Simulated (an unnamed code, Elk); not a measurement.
# Optical response of a layer of TiTe2 (model structure)

Wanted: the polarisability per area and the absorbance of a TiTe2 (model structure) sheet. The cell was made here by substitution or stacking, whether or not such a phase is known. The cell is first relaxed with the unnamed code.

Main program and level: Elk 11.2.3 (patched build); DFT, LDA, all-electron APW+lo, Dirac cores, scalar-relativistic bands, independent-particle optical response without local fields.

### 1. The structure

The cell holds 3 atoms: 2 Te and 1 Ti. Its edges and angles: a = 3.822 Å, b = 3.822 Å, c = 30.425 Å, α = 90.0°, β = 90.0°, γ = 120.0°. All Se replaced by Te in a single layer of TiSe2. Vacuum lies along c. The height across the vacuum is the one that the program set for its solve, not the one typed.

### 2. Relaxation

The structure was built or cut out here, so it is relaxed before any spectrum is computed.

This step: DFT, LDA, plane-wave PAW, default files, scalar-relativistic, relaxation (unnamed code).

input.yaml reads:

```yaml
crystal:
  lattice:
    - [3.8224160001, 0.0, 0.0]
    - [-1.911208, 3.3103093599, 0.0]
    - [0.0, 0.0, 19.0644416]
  atoms:
    - { symbol: Te, position: [0.0, 0.0, 0.58688063] }
    - { symbol: Te, position: [0.6666666667, 0.3333333333, 0.41311937] }
    - { symbol: Ti, position: [0.3333333333, 0.6666666667, 0.5] }
  periodic: [true, true, false]
kpoints:
  mp_grid: { grid: [7, 7, 1] }
scf:
  occupations: { method: fermi_dirac, width: 0.05 }
hamiltonian:
  xc: lda
output:
  forces: true
  stress: true
relax:
  f_tol: 0.02
  max_steps: 50
  cell: {}
```

Run with:

```bash
dft run input.yaml --threads 2 --pin off --max-ram 5120MiB --backend cpu --events-out ev --progress --plain --runs-dir out
```

Numbers of over 12 decimals in the logs are rounded to 6 here.

Output:

```text
Warning: crystal.periodic: the lattice vector that does not repeat stood 0.000° off the slab's normal, 19.064 Å along it as the deck builds it. The run solves the slab on a vector along the normal, 30.425 Å long, with every atom where it was (on the deck's vector they left 15.75 Å outside them, and the widest stretch free of ions among them is 1.66 Å). A fractional position that the run reports is one of the run's ce [...]
crystal.periodic: the lattice vector that does not repeat stood 0.000° off the slab's normal, 19.064 Å along it as the deck builds it. The run solves the slab on a vector along the normal, 30.425 Å long, with every atom where it was (on the deck's vector they left 15.75 Å outside them, and the widest stretch free of ions among them is 1.66 Å). A fractional position that the run reports is one of the run's cell, which [...]
Engine: dft, aarch64-unknown-linux-gnu
Pseudopotentials: kind: paw
Pseudopotential: Te, paw, valence charge 16, recommended cutoff 420 eV (normal), Te.paw
Pseudopotential: Ti, paw, valence charge 12, recommended cutoff 420 eV (normal), Ti.paw
Functional definition: SPW92
  exchange = slater_x
  correlation = pw_c
Crystal: 3 atoms, lattice volume = 384.983 Å³
Basis set: ecut = 420 eV, 7517 PW (Γ)
Bands: 27, of which v1, the nominal top of the filled ones, is band 22 counted from 1 (21 counted from 0)
Symmetry: 12 space group operations
Space group: P-3m1 (ITA 164), of the structure as read, at distance tolerance 7.3e-5 Å
k-points: 8 of 49
Non-local potential: Te, projectors of the file, l = 0: 2, l = 1: 2, l = 2: 2, l = 3: 2
Non-local potential: Ti, projectors of the file, l = 0: 3, l = 1: 2, l = 2: 3, l = 3: 1
PAW form: soft (Blöchl's): semilocal exchange-correlation on the pseudo side does not see the compensation charge
PAW frozen core: Te, regenerated for the run's functional, and the local potential with it (the file was generated under x = pbe(κ = 0.804, μ = 0.219515), c = pbe(β = 0.066725))
PAW frozen core: Ti, regenerated for the run's functional, and the local potential with it (the file was generated under x = pbe(κ = 0.804, μ = 0.219515), c = pbe(β = 0.066725))
PAW one-centre angular grid: Te, 590 points (default); XC on 64 Gauss nodes
PAW one-centre angular grid: Ti, 590 points (default); XC on 64 Gauss nodes
Initial density: superposition of atomic densities (neutral atoms: chi_scale 0, normalization atom), corrected by the library's trained network
Initial wavefunctions: pseudopotential atomic-orbital guess
Functional: x = slater, c = lda
SCF iter   1: F=—  HF=-16106.525210 eV  |F-HF|=—  |Δ(HF+E_count)|=         —  Δρ=3.55e-3  dr2=5.46e-2  ethr=1.77e-3  ⟨swp⟩=12.6  Hψ=1388  notcnv=0
preconditioner: auto → LDOS  [insulator: Δε(μ)=0.215 eV  Ē_g=6.141 eV  σ=0.050 eV  W_gap=0.64  n_scr=24 (ndim 8)  ℏωp=7.6 eV  f_vac=0.756  D(μ)=1.35/eV (n_scr^D=6)  ε∞_Penn≈2.5  β→1.0]
SCF iter   2: F=—  HF=-16106.526114 eV  |F-HF|=—  |Δ(HF+E_count)|=   9.04e-4  Δρ=3.71e-3  dr2=9.15e-2  ethr=1.24e-4  ⟨swp⟩=4.2  Hψ=590  notcnv=0
SCF iter   3: F=—  HF=-16106.516538 eV  |F-HF|=—  |Δ(HF+E_count)|=   9.58e-3  Δρ=6.78e-4  dr2=3.56e-3  ethr=1.24e-4  ⟨swp⟩=2.6  Hψ=327  notcnv=0
SCF iter   4: F=—  HF=-16106.516125 eV  |F-HF|=—  |Δ(HF+E_count)|=   4.12e-4  Δρ=1.08e-4  dr2=4.13e-5  ethr=8.08e-6  ⟨swp⟩=2.9  Hψ=325  notcnv=0
SCF iter   5: F=—  HF=-16106.516166 eV  |F-HF|=—  |Δ(HF+E_count)|=   4.04e-5  Δρ=1.98e-5  dr2=1.44e-6  ethr=9.38e-8  ⟨swp⟩=3.6  Hψ=505  notcnv=0
SCF iter   6: F=—  HF=-16106.516167 eV  |F-HF|=—  |Δ(HF+E_count)|=   1.05e-6  Δρ=8.98e-6  dr2=8.22e-7  ethr=3.27e-9  ⟨swp⟩=3.0  Hψ=441  notcnv=0
SCF iter   7: F=-16106.516167 eV  HF=-16106.516167 eV  |F-HF|=4.33e-9  |Δ(HF+E_count)|=   4.69e-8  Δρ=2.77e-6  dr2=2.46e-8  ethr=2.27e-10  ⟨swp⟩=5.2  Hψ=1163  notcnv=0
SCF 1 converged in 7 iterations: F = -16106.516167 eV  dr2 = 2.46e-8
  greatest PAW one-centre occupation: 0.999 electrons in one spin orbital (limit 2), on the Te atom at site 1 (counted from 0), in its partial waves of l = 2
relax step   1: F+E_penalty+E_count = -16106.51616689 eV  Δ(F+E_penalty+E_count) = +0.000e0 eV  max|allowed force component| = 1.257e-1 eV/Å  Δτ_max = 0.0000 Å  P = -2.898 N/m  Ω = 384.983 Å³  fix = [c, alpha, beta]  reactions: c +0.000 N/m  (7 SCF iters, dr2 threshold 1.00e-7 eV, accepted)
Crystal: 3 atoms, lattice volume = 360.227 Å³
Basis set: ecut = 420 eV, 7085 PW (Γ)
Initial density: handed on by an earlier stage of this run
Initial wavefunctions: those handed on with the density
iter 1 solved again at ethr=3.45e-4 eV; its pass at ethr=3.10e-3 eV (dr2=1.52e-1 eV) is discarded
SCF iter   1: F=—  HF=-16106.627812 eV  |F-HF|=—  |Δ(HF+E_count)|=         —  Δρ=3.56e-3  dr2=1.54e-1  ethr=3.45e-4  ⟨swp⟩=2.0  Hψ=1554  notcnv=0
preconditioner: auto → LDOS  [metal: Δε(μ)=0.134 eV  Ē_g=6.244 eV  σ=0.050 eV  W_gap=0.47  n_scr=18 (ndim 8)  ℏωp=7.8 eV  f_vac=0.751  D(μ)=2.56/eV (n_scr^D=10)  β→1.0]
SCF iter   2: F=—  HF=-16106.617328 eV  |F-HF|=—  |Δ(HF+E_count)|=   1.05e-2  Δρ=1.86e-3  dr2=4.61e-2  ethr=3.45e-4  ⟨swp⟩=3.8  Hψ=399  notcnv=0
SCF iter   3: F=—  HF=-16106.611244 eV  |F-HF|=—  |Δ(HF+E_count)|=   6.08e-3  Δρ=5.62e-4  dr2=3.02e-3  ethr=1.05e-4  ⟨swp⟩=4.1  Hψ=514  notcnv=0
SCF iter   4: F=—  HF=-16106.610785 eV  |F-HF|=—  |Δ(HF+E_count)|=   4.60e-4  Δρ=1.98e-4  dr2=1.96e-4  ethr=6.87e-6  ⟨swp⟩=3.0  Hψ=438  notcnv=0
SCF iter   5: F=—  HF=-16106.610833 eV  |F-HF|=—  |Δ(HF+E_count)|=   4.82e-5  Δρ=3.53e-5  dr2=5.07e-6  ethr=4.45e-7  ⟨swp⟩=3.4  Hψ=405  notcnv=0
SCF iter   6: F=-16106.610839 eV  HF=-16106.610839 eV  |F-HF|=1.09e-7  |Δ(HF+E_count)|=   5.90e-6  Δρ=8.45e-6  dr2=2.79e-7  ethr=6.82e-10  ⟨swp⟩=6.0  Hψ=1221  notcnv=0
SCF 2 converged in 6 iterations: F = -16106.610839 eV  dr2 = 2.79e-7
relax step   2: F+E_penalty+E_count = -16106.61083888 eV  Δ(F+E_penalty+E_count) = -9.467e-2 eV  max|allowed force component| = 1.445e-1 eV/Å  Δτ_max = 0.0319 Å  P = -0.728 N/m  Ω = 360.227 Å³  energy of the carried Pulay correction = +1.286e-3 eV  fix = [c, alpha, beta]  reactions: c -0.000 N/m  (6 SCF iters, dr2 threshold 3.00e-7 eV, accepted)
Crystal: 3 atoms, lattice volume = 338.108 Å³
Basis set: ecut = 420 eV, 6467 PW (Γ)
iter 1 solved again at ethr=8.02e-5 eV; its pass at ethr=3.10e-3 eV (dr2=3.53e-2 eV) is discarded
SCF iter   1: F=—  HF=-16106.619637 eV  |F-HF|=—  |Δ(HF+E_count)|=         —  Δρ=2.60e-3  dr2=3.60e-2  ethr=8.02e-5  ⟨swp⟩=3.0  Hψ=1622  notcnv=0
preconditioner: auto → LDOS  [insulator: Δε(μ)=0.197 eV  Ē_g=6.427 eV  σ=0.050 eV  W_gap=0.60  n_scr=18 (ndim 8)  ℏωp=8.1 eV  f_vac=0.743  D(μ)=1.50/eV (n_scr^D=8)  ε∞_Penn≈2.6  β→1.0]
SCF iter   2: F=—  HF=-16106.621568 eV  |F-HF|=—  |Δ(HF+E_count)|=   1.93e-3  Δρ=2.06e-3  dr2=5.96e-2  ethr=8.02e-5  ⟨swp⟩=3.2  Hψ=487  notcnv=0
SCF iter   3: F=—  HF=-16106.613784 eV  |F-HF|=—  |Δ(HF+E_count)|=   7.78e-3  Δρ=4.00e-4  dr2=1.94e-3  ethr=8.02e-5  ⟨swp⟩=3.2  Hψ=478  notcnv=0
SCF iter   4: F=—  HF=-16106.613574 eV  |F-HF|=—  |Δ(HF+E_count)|=   2.10e-4  Δρ=9.01e-5  dr2=2.25e-5  ethr=4.41e-6  ⟨swp⟩=3.2  Hψ=362  notcnv=0
SCF iter   5: F=—  HF=-16106.613619 eV  |F-HF|=—  |Δ(HF+E_count)|=   4.52e-5  Δρ=1.99e-5  dr2=8.49e-7  ethr=5.11e-8  ⟨swp⟩=3.6  Hψ=463  notcnv=0
SCF iter   6: F=-16106.613621 eV  HF=-16106.613621 eV  |F-HF|=1.41e-7  |Δ(HF+E_count)|=   1.83e-6  Δρ=7.06e-6  dr2=1.53e-7  ethr=6.82e-10  ⟨swp⟩=7.6  Hψ=960  notcnv=0
SCF 3 converged in 6 iterations: F = -16106.613621 eV  dr2 = 1.53e-7
relax step   3: F+E_penalty+E_count = -16106.61362120 eV  Δ(F+E_penalty+E_count) = -2.782e-3 eV  max|allowed force component| = 3.448e-1 eV/Å  Δτ_max = 0.1090 Å  P = +0.076 N/m  Ω = 338.108 Å³  energy of the carried Pulay correction = +2.509e-3 eV  fix = [c, alpha, beta]  reactions: c +0.000 N/m  (6 SCF iters, dr2 threshold 3.00e-7 eV, accepted)
[...]
relax step   4: F+E_penalty+E_count = -16106.63145403 eV  Δ(F+E_penalty+E_count) = -1.783e-2 eV  max|allowed force component| = 3.752e-2 eV/Å  Δτ_max = 0.0636 Å  P = -0.104 N/m  Ω = 347.810 Å³  energy of the carried Pulay correction = +1.963e-3 eV  fix = [c, alpha, beta]  reactions: c -0.000 N/m  (6 SCF iters, dr2 threshold 3.00e-7 eV, accepted)
[...]
relax step   5: F+E_penalty+E_count = -16106.63214212 eV  Δ(F+E_penalty+E_count) = -6.881e-4 eV  max|allowed force component| = 1.964e-3 eV/Å  Δτ_max = 0.0088 Å  P = -0.003 N/m  Ω = 345.796 Å³  energy of the carried Pulay correction = +2.075e-3 eV  fix = [c, alpha, beta]  reactions: c -0.000 N/m  (5 SCF iters, dr2 threshold 8.80e-8 eV, accepted)
Initial wavefunctions: pseudopotential atomic-orbital guess (no wavefunctions were taken with the density)
iter 1 solved again at ethr=6.58e-7 eV; its pass at ethr=3.10e-3 eV (dr2=2.90e-4 eV) is discarded
SCF iter   1: F=—  HF=-16106.630491 eV  |F-HF|=—  |Δ(HF+E_count)|=         —  Δρ=4.90e-5  dr2=1.26e-6  ethr=6.58e-7  ⟨swp⟩=5.2  Hψ=2140  notcnv=0
preconditioner: auto → LDOS  [insulator: Δε(μ)=0.221 eV  Ē_g=6.442 eV  σ=0.050 eV  W_gap=0.73  n_scr=18 (ndim 8)  ℏωp=8.0 eV  f_vac=0.749  D(μ)=1.67/eV (n_scr^D=8)  ε∞_Penn≈2.5  β→1.0]
SCF iter   2: F=—  HF=-16106.630538 eV  |F-HF|=—  |Δ(HF+E_count)|=   4.69e-5  Δρ=2.01e-5  dr2=2.41e-6  ethr=2.86e-9  ⟨swp⟩=4.0  Hψ=523  notcnv=0
SCF iter   3: F=—  HF=-16106.630537 eV  |F-HF|=—  |Δ(HF+E_count)|=   6.67e-7  Δρ=7.56e-6  dr2=4.22e-7  ethr=2.86e-9  ⟨swp⟩=2.5  Hψ=408  notcnv=0
SCF iter   4: F=—  HF=-16106.630537 eV  |F-HF|=—  |Δ(HF+E_count)|=   1.08e-7  Δρ=1.15e-6  dr2=4.28e-9  ethr=9.60e-10  ⟨swp⟩=2.6  Hψ=311  notcnv=0
SCF iter   5: F=—  HF=-16106.630538 eV  |F-HF|=—  |Δ(HF+E_count)|=   7.11e-9  Δρ=3.85e-7  dr2=1.20e-9  ethr=9.72e-12  ⟨swp⟩=4.1  Hψ=565  notcnv=0
SCF iter   6: F=—  HF=-16106.630538 eV  |F-HF|=—  |Δ(HF+E_count)|=   1.52e-9  Δρ=1.67e-7  dr2=9.17e-11  ethr=2.73e-12  ⟨swp⟩=3.1  Hψ=443  notcnv=0
SCF iter   7: F=-16106.630538 eV  HF=-16106.630538 eV  |F-HF|=8.00e-11  |Δ(HF+E_count)|=  2.33e-10  Δρ=4.14e-8  dr2=7.55e-12  ethr=1.00e-12  ⟨swp⟩=10.1  Hψ=1262  notcnv=0
SCF 6 converged in 7 iterations: F = -16106.630538 eV  dr2 = 7.55e-12
relax step   6: F+E_penalty+E_count = -16106.63053751 eV  Δ(F+E_penalty+E_count) = +1.605e-3 eV  max|allowed force component| = 2.103e-3 eV/Å  Δτ_max = 0.0000 Å  P = -0.014 N/m  Ω = 345.796 Å³  fix = [c, alpha, beta]  reactions: c -0.000 N/m  stress off target by 1.41e-2 N/m on what of the cell is left free  SCF on the basis re-selected at this cell (its energy is not comparable with the rows above)  (7 SCF iters)
basis re-selected at this cell: Δ(F+E_penalty+E_count) = +1.605e-3 eV, ΔP = -0.011 N/m vs the last step (what re-selecting the basis moved, of the pressure what is left beyond the Pulay correction that the steps carried, after the strain that the cell walked since its last selection, with what the two solves' SCF thresholds leave and, on support functions, any second-order correction that the steps lacked; it is no measure of the basis error at this ecutwfc). The dense FFT grid was sized anew with the basis: this SCF ran on 25×25×216 points, the steps before it on 27×27×216, so part of this shift can come from that change (see relax.cell in the input reference). [rest of the remark cut]
SCF converged after 7 iterations
Free energy (F): -16106.630538 eV
Harris-Foulkes:  -16106.630538 eV  (|F-HF|=8.00e-11)
Internal energy: -16106.616609 eV  (E = F + TS)
E sigma→0 (E₀):  -16106.623573 eV
Entropy (-TS):   -0.013929 eV (-4.643 meV/atom)
Fermi energy:    -5.072712 eV
--- Per-component energies (eV) ---
  E_band       = -1333.110437
  E_kinetic    = 638.036731
  E_local      = -92583.124233  (includes V_loc(G=0)·N_el)
  E_nonlocal   = -596.869280
  E_hartree    = 46239.611923
  E_xc         = -345.588973
  E_vxc        = -332.967971  (∫ρ·V_xc dr)
  E_paw        = -10019.566894  (= ΣΔE_a)
  E_vpaw       = -937.408827  (= ΣTr[D̂ρ^β])
  E_aug_tail   = -0.000327  (compensation charges beyond the density's cutoff)
  E_ewald      = 40559.201172
  E_core_change = 1.683273  (= ΣΔE_core)
  E_smearing   = -0.013929  (= −TS)
  E_closure    = 0.000000  (closes the sum)
  Σ components = -16106.630538   (vs F -16106.630538, Δ=0.00e0)
--- Forces (eV/Å), atoms counted from 1 ---
  atom   1  Te    -0.00000000     0.00000000     0.00210295
  atom   2  Te     0.00000000    -0.00000000    -0.00210295
  atom   3  Ti     0.00000000     0.00000000     0.00000000
  max |Σ_I F_I| component: 1.16e-18 eV/Å
--- 2D stress c σ (N/m, compression-positive) ---
       -0.014095       0.000000       0.000000
        0.000000      -0.014095      -0.000000
        0.000000      -0.000000      -0.000000
  P = ½ c Tr σ = -0.0141 N/m
--- Relaxed structure (5 steps of the walk, 5 accepted, 1 SCFs on fresh bases) ---
  F+E_penalty+E_count = -16106.63053751 eV   max|allowed force component| = 2.103e-3 eV/Å   (the final SCF, on the basis selected at the relaxed cell)
  cell:  # Å, volume = 345.7960 Å³
    - [3.622656, -2.735888779133689e-11, 0]
    - [-1.811328, 3.137312, 0]
    - [0, 0, 30.425323]
  atoms:
    - { symbol: Te, position: [0, 0, 0.370570] }
    - { symbol: Te, position: [0.666667, 0.333333, 0.256028] }
    - { symbol: Ti, position: [0.333333, 0.666667, 0.313299] }
```

Wall time 38 s (2 threads of Arm Neoverse N1, shared host); peak memory 0.54 GiB.

With the open boundary the program solves in a cell lengthened to 30.4 Å along the normal; volumes below are of that cell.

The steps of the relaxation:

```
step  energy less that of the first step (eV)  largest force component (eV/Å)  volume (Å³)
   1                                   0.0000                          0.1257       384.98
   2                                  -0.0947                          0.1445       360.23
   3                                  -0.0975                          0.3448       338.11
   4                                  -0.1153                          0.0375       347.81
   5                                  -0.1160                          0.0020       345.80
  6*                                  -0.1144                          0.0021       345.80
```

Relaxation steps marked * repeat the geometry before them on a plane-wave basis chosen anew for their cell, so energy and pressure can jump there.

Forces are held to the 12 operations that the run works with; a distortion that breaks them can't arise in this run.

```
cell as run  before  after  change
      a (Å)   3.822  3.623  -5.2 %
      b (Å)   3.822  3.623  -5.2 %
```

The atoms that moved most (Å, along periodic axes as changes of fractional coordinates times the final cell, across vacuum about the mean position):

```
atom     dx     dy      dz  length
 Te1  0.000  0.000   0.086   0.086
 Te2  0.000  0.000  -0.086   0.086
```

Final coordinates:

```xyz
3
Lattice="3.6227 0.0000 0.0000 -1.8113 3.1373 0.0000 0.0000 0.0000 30.4253" Properties=species:S:1:pos:R:3
Te    0.0000    0.0000   11.2747
Te    1.8113    1.0458    7.7897
Ti    0.0000    2.0915    9.5322
```

The relaxation ends with a largest force component of 0.0021 eV/Å.

[end of part 1 of 2]

[Machine, clock and banner lines and Python warnings are left out of the logs.]

[Logs are printed without paths, hosts, clocks, repeated set-up lines and the standing remarks that a program may print on its own settings, such as how far it seeks lower states.]

[Hosts, paths, dates, database ids (printed as entryN), source tags and the programs' standing remarks are cut or masked in the printed files.]
